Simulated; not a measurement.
# Which way do the moments of EuMnBi2 point?

Wanted: the anisotropy energy of EuMnBi2 on more than one mesh.

Method: PBEsol with U = 6 eV on Eu f; plane-wave spin-polarised DFT, collinear, default PAW files, self-consistent single point.

Report form: the programs' logs are mostly left out.

In doubt: warnings of the run leave room for a lower electronic state (step 2), so energies may not be the lowest and differences between runs may mislead.

## 1. Starting point

It takes space group I4/mmm (No. 139, tetragonal). Conventional cell: a = 4.636 Å, b = 4.636 Å, c = 21.542 Å, α = 90.00°, β = 90.00°, γ = 90.00°. Nearest to Eu lie 8 Bi at 3.45 to 3.47 Å and 4 Mn at 3.66 Å. Mn has 4 Bi at 2.87 Å and 4 Mn at 3.28 Å and 4 Eu at 3.66 Å nearest. Nearest to Bi lie 4 Bi at 3.28 Å and 4 Eu at 3.45 Å. Bi has 4 Mn at 2.87 Å and 4 Eu at 3.47 Å nearest. Farther neighbours are not listed.

## 2. The magnetic state

The anisotropy is taken about the ferromagnetic state from the start «ferro ++++», the lowest with moments of 1 typed order that finished (4 did not); other orders were not tried. Wavevectors q are in fractions of the reciprocal vectors of the smallest cell of the crystal, not of the conventional one.

File input.yaml:

```yaml
crystal:
  lattice:
    - [-2.318184, 2.318184, 10.77109]
    - [2.318184, -2.318184, 10.77109]
    - [2.318184, 2.318184, -10.77109]
  atoms:
    - { symbol: Eu, position: [0.881386, 0.881386, 0.0], spin: 7.0 }
    - { symbol: Eu, position: [0.118614, 0.118614, 0.0], spin: 7.0 }
    - { symbol: Mn, position: [0.75, 0.25, 0.5], spin: 3.5 }
    - { symbol: Mn, position: [0.25, 0.75, 0.5], spin: 3.5 }
    - { symbol: Bi, position: [0.0, 0.5, 0.5] }
    - { symbol: Bi, position: [0.5, 0.0, 0.5] }
    - { symbol: Bi, position: [0.671681, 0.671681, 0.0] }
    - { symbol: Bi, position: [0.328319, 0.328319, 0.0] }
magnetization:
  spin_polarized: true
kpoints:
  mp_grid: { grid: [14, 14, 14] }
hamiltonian:
  xc: pbesol
  hubbard: { sites: [{ species: Eu, l: f, u_eff: 6.0 }] }
scf:
  occupations: { method: fermi_dirac, width: 0.05 }
checkpoint:
  write: ground.run
  compress: false
  write_wavefunctions: false
  write_every: 100000
```

On the command line:

```bash
$ dft run input.yaml --threads 8 --pin off --max-ram 15360MiB --backend cpu --events-out ev --progress --plain --runs-dir out
```

Elapsed: 6.1 min, on 8 threads of Arm Neoverse V2, shared host; peak memory 9.5 GiB.

Site moment by atom:

| atom | site moment (μB) |
| --- | --- |
| Eu1 | 6.96 |
| Eu2 | 6.96 |
| Mn3 | 3.91 |
| Mn4 | 3.91 |
| Bi5 | -0.05 |
| Bi6 | -0.05 |
| Bi7 | -0.06 |
| Bi8 | -0.06 |

## 3. Anisotropy on a 8×8×8 mesh

Without spin–orbit coupling the computed energy does not depend on the moments' direction. This run adds it in second variation and turns the moments along several directions.

input.yaml: that of step 2 with these lines changed.

```diff
@@ -8,4 +8,4 @@
     - { symbol: Eu, position: [0.118614, 0.118614, 0.0], spin: 7.0 }
-    - { symbol: Mn, position: [0.75, 0.25, 0.5], spin: 3.5 }
-    - { symbol: Mn, position: [0.25, 0.75, 0.5], spin: 3.5 }
+    - { symbol: Mn, position: [0.75, 0.25, 0.5], spin: 3.9 }
+    - { symbol: Mn, position: [0.25, 0.75, 0.5], spin: 3.9 }
     - { symbol: Bi, position: [0.0, 0.5, 0.5] }
@@ -23,6 +23,9 @@
   occupations: { method: fermi_dirac, width: 0.05 }
+  lower_state_search: "off"
+output:
+  eigenstates:
+    nscf_kmesh: { grid: [8, 8, 8] }
+    top_band: c186
+    magnetocrystalline_anisotropy: {}
 checkpoint:
-  write: ground.run
-  compress: false
-  write_wavefunctions: false
-  write_every: 100000
+  read: ground.run
```

Wall time 3.8 min (8 threads); peak memory 7.1 GiB; 29 min of CPU time.

Numbers from this step:

* free energy: -74035.8401 eV
* magnetization: 22.21 μB
* symmetry operations: 16
* final state: ferromagnetic
* electrons in the Hubbard shells: 6.979, 6.979 electrons
* kernel scale: 1.009
* Goldstone residual: 0.01606
* uniaxial constants K1, K2: -3.888, 1.447 meV
* K1, K2 by tetrahedra: -6.883, 2.312 meV

Force theorem, second variation; meV a cell from the first direction. Anisotropy, by row:

| x | y | z | energy (meV) | energy tetrahedra (meV) | beyond first order (meV) | spread (meV) | spread tetrahedra (meV) | on atom Eu1 (meV) | on atom Eu2 (meV) | on atom Mn3 (meV) | on atom Mn4 (meV) | on atom Bi5 (meV) |
| --- | --- | --- | --- | --- | --- | --- | --- | --- | --- | --- | --- | --- |
| 0 | 0 | 1 | 0 | 0 | 0.2499 | 0 | 0 | 0 | 0 | 0 | 0 | 0 |
| -0.7071 | 0.7071 | 0 | -2.321 | -4.404 | 0.2812 | 7.073 | 9.082 | 0.6161 | 0.6161 | 0.7248 | 0.7248 | 0.1228 |
| -1 | 0 | 0 | -2.56 | -4.739 | 0.2889 | 6.663 | 9.781 | 0.6067 | 0.6067 | 0.7168 | 0.7168 | 0.4012 |
| -0.5 | 0.5 | 0.7071 | -1.552 | -2.822 | 0.2721 | 3.438 | 4.622 | 0.3205 | 0.3205 | 0.3607 | 0.3607 | 0.1163 |

Energies count from the first direction. The columns «spread» are the scatter between sub-meshes. A cell here is the cell of the run, with 8 atoms. «Beyond first order» is the run's estimate of what its approximation leaves out. The last columns give the parts found on single atoms (the first five of 8), which need not add up to the whole.

The directions spread over 2.56 meV a cell, the easiest of those tried, (-1.00, 0.00, 0.00), lying 90° from the conventional c axis. The largest of the run's measures of uncertainty (scatter between sub-meshes where computed, gap between the sums, terms beyond first order) is 9.78 meV.

## 4. Anisotropy on a 18×18×18 mesh

Differences of this size are sensitive to the sampling, so the pass is repeated on another mesh.

input.yaml: that of step 3 with these lines changed.

```diff
@@ -26,3 +26,3 @@
   eigenstates:
-    nscf_kmesh: { grid: [8, 8, 8] }
+    nscf_kmesh: { grid: [18, 18, 18] }
     top_band: c186
```

The job ended after 33 min (8 threads; peak memory 8.6 GiB).

The run was cut off at the time limit after its SCF loop had closed; no result of it is taken.

## 5. Results

| Property | Result |
| --- | --- |
| spread of the directions' energies | 2.56 meV a cell |
| largest measure of uncertainty | 9.78 meV |

In words: The easy direction is not determined: the directions spread over 2.56 meV a cell, while its error estimate, its scatter between sub-meshes or the gap between its two sums reaches 9.78 meV. One mesh alone gave a result, so convergence is untested.

Caveats: The dipole–dipole energy is not included. The cell is a computed entry of a database, at its computed volume; whether it is the phase that this substance takes at low temperature was not checked, so the results belong to this structure alone. The 4f shell is half filled, so it carries no orbital moment to first order.

[Logs and program files are shortened in this print: banners, set-up blocks, solver, clock and traceback lines can be left out without a mark of their own.]

[Logs are printed without paths, hosts, clocks, repeated set-up lines and the standing remarks that a program may print on its own settings, such as how far it seeks lower states.]

[Hosts, paths, dates, database ids (printed as entryN), source tags and the programs' standing remarks are cut or masked in the printed files.]

[Where a cell is said to come from a database of computed structures, the database is the Materials Project.]
